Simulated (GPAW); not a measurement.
**Energy-loss spectra of InP at finite momentum**

What would EELS show for InP at finite q? The cell comes from an older database entry, whose edges can differ from later determinations, mostly by under a per cent.

Calculated with GPAW 26.7.0; DFT, PBE, plane-wave PAW (GPAW data sets), scalar-relativistic, RPA, finite momentum transfer.

The database entry behind the starting cell differs from later determinations by our own check (0.1 to 0.3 % short, probably kX units), so it need not match the best structure at ambient conditions.

## (1) The structure

The structure is cubic, space group F-43m (No. 216). The conventional cell has a = 5.861 Å, b = 5.861 Å, c = 5.861 Å, α = 90.00°, β = 90.00°, γ = 90.00°. Nearest to In lie 4 P at 2.54 Å. P has 4 In at 2.54 Å nearest. Farther neighbours are not listed.

## (2) Ground state

First the ground state: is it a metal or has it a gap?

This step: DFT, PBE, plane-wave PAW (GPAW data sets), scalar-relativistic, ground state (GPAW 26.7.0).

gs.py reads:

```python
from ase import Atoms
from ase.dft.bandgap import bandgap
from gpaw import GPAW, PW, FermiDirac

atoms = Atoms(['In', 'P'],
              cell=[[0.000000000000, 2.930500000000, 2.930500000000],
                    [2.930500000000, 0.000000000000, 2.930500000000],
                    [2.930500000000, 2.930500000000, 0.000000000000]],
              scaled_positions=[[0.000000000000, 0.000000000000, 0.000000000000],
                                [0.750000000000, 0.750000000000, 0.750000000000]],
              pbc=[True, True, True])
atoms.calc = GPAW(mode=PW(500), xc='PBE', kpts={'size': (7, 7, 7), 'gamma': True},
                  occupations=FermiDirac(0.05), maxiter=150, txt='gs.txt')
print('energy (eV)', atoms.get_potential_energy())
print('Fermi level (eV)', atoms.calc.get_fermi_level())
print('valence electrons', atoms.calc.get_number_of_electrons())
print('gap (eV)', bandgap(atoms.calc, output=None)[0])
print('direct gap (eV)', bandgap(atoms.calc, direct=True, output=None)[0])
atoms.calc.write('gs.gpw')
```

Run with:

```bash
> OMP_NUM_THREADS=1 python gs.py
```

Numbers of over 12 decimals in the logs are rounded to 6 here.

What it wrote:

```text
__  _  _
 | _ |_)|_||  |
 |__||  | ||/\| - 26.7.0

Versions:
  Python: 3.12.14
  ASE:    3.29.0
  Numpy:  2.5.5
  Scipy:  1.18.1
  Libxc:  7.0.0

Input parameters:
  mode=PW(ecut=500.0),
  kpts=MonkhorstPack(size=(7, 7, 7), gamma=True),
  maxiter=150,
  occupations=Occupations(name='fermi-dirac', width=0.05, fixmagmom=False),
  xc=XC(name='PBE')

Diagonalizing LCAO Hamiltonian
Converting LCAO to pw mode

[...]
|          1 |        -9.181 |     2.000 |
|          2 |        -9.181 |     2.000 |
[...]
|         11 |         8.983 |     0.000 |
|         12 |         8.983 |     0.000 |

Gap: 0.709 eV
Transition (v -> c):
  (s=0, k=0, n=8, [0.00, 0.00, 0.00]) -> (s=0, k=0, n=9, [0.00, 0.00, 0.00])
No difference between direct/indirect transitions

--- standard output ---
energy (eV) -8.593269
Fermi level (eV) 5.303235
valence electrons 18.0
gap (eV) 0.709453
direct gap (eV) 0.709453
[key lines of the parts left out:]
Converged in 9 steps
Free energy:      -8.593273
dipole moment: (-16.909770, -16.909770, -16.909770)  # |e|*Ang
```

It took 8.8 s on 1 thread of Arm Neoverse V1, shared host; peak memory 0.14 GiB.

Numbers from this step:

| Quantity | Value |
| --- | --- |
| energy | -8.593 eV |
| Fermi energy | 5.303 eV |
| gap on the k-mesh | 0.7095 eV |
| direct gap on the mesh | 0.7095 eV |
| electrons | 18 |

There is a gap, 0.71 eV on this mesh (points off the mesh can give less).

## (3) Bands for the response

At the fixed density, many empty bands are solved on the mesh of the response, since the spectrum sums over them.

This step: DFT, PBE, plane-wave PAW (GPAW data sets), scalar-relativistic, bands at fixed density (GPAW 26.7.0).

nscf.py reads:

```python
from ase.dft.bandgap import bandgap
from gpaw import GPAW, FermiDirac

calc = GPAW('gs.gpw').fixed_density(kpts={'size': (10, 10, 10), 'gamma': True}, nbands=41, convergence={'bands': 35},
                                    occupations=FermiDirac(0.001), txt='nscf.txt')
print('gap (eV)', bandgap(calc, output=None)[0])
print('direct gap (eV)', bandgap(calc, direct=True, output=None)[0])
print('top band over the Fermi level (eV)', min(calc.get_eigenvalues(kpt=k)[34] for k in range(len(calc.get_ibz_k_points()))) - calc.get_fermi_level())
calc.write('full.gpw', mode='all')
```

Run with:

```bash
> OMP_NUM_THREADS=1 python nscf.py
```

What it wrote:

```text
Diagonalizing LCAO Hamiltonian
Converting LCAO to pw mode
convergence criteria:
- Maximum integral of absolute [eigenst]ate change: 4e-08 eV^2 / valence electron
maximum number of iterations: 150

SCF iterations
|iter     |      energy | eigst |  dens |
|iter:   1||             | +3.56 |       |
|iter:   2||             | +2.03 |       |
|iter:   3||             | +1.02 |       |
[...]
|iter:  14||             | -6.68 |       |
|iter:  15||             | -7.22 |       |
|iter:  16||             | -7.78c|       |
SCF steps: 16
  __  _  _
 | _ |_)|_||  |
 |__||  | ||/\| - 26.7.0

Versions:
  Python: 3.12.14
  ASE:    3.29.0
  Numpy:  2.5.5
  Scipy:  1.18.1
  Libxc:  7.0.0

Input parameters:
  mode=PW(ecut=500.0),
  convergence={'bands': 35},
  gpts=array([24, 24, 24]),
  kpts=MonkhorstPack(size=(10, 10, 10), gamma=True),
  maxiter=150,
  nbands=41,
  occupations=Occupations(name='fermi-dirac', width=0.001, fixmagmom=False),
  parallel={},
  xc=XC(name='PBE')

--- standard output ---
gap (eV) 0.709453
direct gap (eV) 0.709453
top band over the Fermi level (eV) 29.581225
```

Wall time 87 s (1 thread); peak memory 0.2 GiB.

## (4) Loss at finite momentum

The inverse dielectric function at finite momentum is what electrons and inelastic X-rays measure.

This step: DFT, PBE, plane-wave PAW (GPAW data sets), scalar-relativistic, RPA, finite momentum transfer (GPAW 26.7.0).

eels.py reads:

```python
import numpy as np
from gpaw.response.df import DielectricFunction

df = DielectricFunction('full.gpw', frequencies={'type': 'nonlinear', 'domega0': 0.03, 'omega2': 8},
                        ecut=60,
                        eta=0.15,
                        nbands=35,
                        txt='df.txt')
for i, q_c in enumerate([[0.1000000000, 0.0000000000, 0.0000000000], [0.2000000000, 0.0000000000, 0.0000000000], [0.5000000000, 0.0000000000, 0.0000000000]]):
    df.get_eels_spectrum(xc='RPA', q_c=np.array(q_c), filename=f'eels_{i}.csv')
```

Run with:

```bash
> OMP_NUM_THREADS=1 python eels.py
```

What it wrote:

```text
Using integrator: PointIntegrator
NonLinearFrequencyDescriptor(from 0.000 to 49.084 eV, 463 points)
Nonperiodic BCs:  [False False False]
Using integrator: PointIntegrator
NonLinearFrequencyDescriptor(from 0.000 to 49.084 eV, 463 points)
Nonperiodic BCs:  [False False False]

Calculating chi0 body with:
    Ground state adapter containing:
    Number of spins: 1
    Number of kpoints: 1000
    Number of irreducible kpoints: 47
    Number of completely occupied states: 9
    Number of partially occupied states: 9

    Linear response parametrization:
    q_c: [0.1, 0.0, 0.0]
    Number of frequency points: 463
    Planewave cutoff: 60.0
    Number of bands: 35
    Number of planewaves: 59
    Broadening (eta): 0.15

Integrating chi0 body.

Symmetries of q_c:
    Direct symmetries (Uq -> q): 6
    Indirect symmetries (TUq -> q): 0
In total 6 allowed symmetries.

220 groups of equivalent kpoints. 78.0% reduction.

Integral kind: spectral function
```

Elapsed: 46 s, on 1 thread; peak memory 0.3 GiB.

Read-outs, printed or worked out from the files:

- centre of weight of the strongest loss peak in the window: 14.33 eV

The momentum lies along (-0.58, 0.58, 0.58); shown as far as the bands summed reach, 29 eV; sum at mesh points, not converged in k. Loss function −Im 1/ε(q,E) against energy loss; read off at these points:

```
energy loss (eV)  q = 0.19 Å⁻¹  q = 0.37 Å⁻¹  q = 0.93 Å⁻¹
             0.0             0             0             0
             1.0       0.00274       0.00182       0.00105
             2.0        0.0208       0.00591       0.00268
             3.0        0.0414        0.0255       0.00930
             4.0        0.0611        0.0630        0.0220
             5.0        0.0889        0.0791        0.0509
             6.0         0.124         0.109        0.0825
             7.0         0.159         0.170        0.0930
             8.0         0.234         0.245         0.179
             9.0         0.327         0.280         0.190
            10.0         0.425         0.464         0.251
            11.0         0.583         0.560         0.382
            12.0         0.982         0.892         0.401
            13.0          1.63          1.28         0.481
            14.0          2.50          2.00         0.707
            14.6          2.54          2.21         0.739
            14.7          2.48          2.23         0.771
            15.0          2.26          2.16         0.836
            16.0          1.22          1.45          1.12
            17.0          1.25          1.33          1.16
            17.6          1.26          1.36          1.36
            18.0          1.05          1.08          1.20
            19.0         0.988          1.09          1.16
            20.0         0.973          1.02          1.29
            21.0         0.725         0.755          1.08
            22.0         0.539         0.560         0.927
            23.0         0.518         0.543         0.758
            24.0         0.377         0.396         0.548
            25.0         0.402         0.409         0.533
            26.0         0.429         0.417         0.539
            27.0         0.381         0.374         0.456
            28.0         0.333         0.334         0.412
            29.0         0.241         0.247         0.296
```

The loss function −Im 1/ε(q,E) (q = 0.19 Å⁻¹) has its highest peak at 14.6 eV.

## (5) Results

| Property | Result |
| --- | --- |
| centre of weight of the strongest loss peak in the window (loss at finite momentum, q = 0.19 per Å) | 14.3 eV |

**Reading.** At q = 0.19 Å⁻¹ the loss function has distinct maxima near 14.5 eV and 17.1 eV. Heights and fine structure depend on the k-mesh and the broadening typed. The window ends at 29 eV, and stronger loss can lie above it. Excitons are missing, and the PBE gap sets the onset of loss too low as a rule.

[Machine, clock and banner lines and Python warnings are left out of the logs.]

[Logs are printed without paths, hosts, clocks, repeated set-up lines and the standing remarks that a program may print on its own settings, such as how far it seeks lower states.]

[Hosts, paths, dates, database ids (printed as entryN), source tags and the programs' standing remarks are cut or masked in the printed files.]
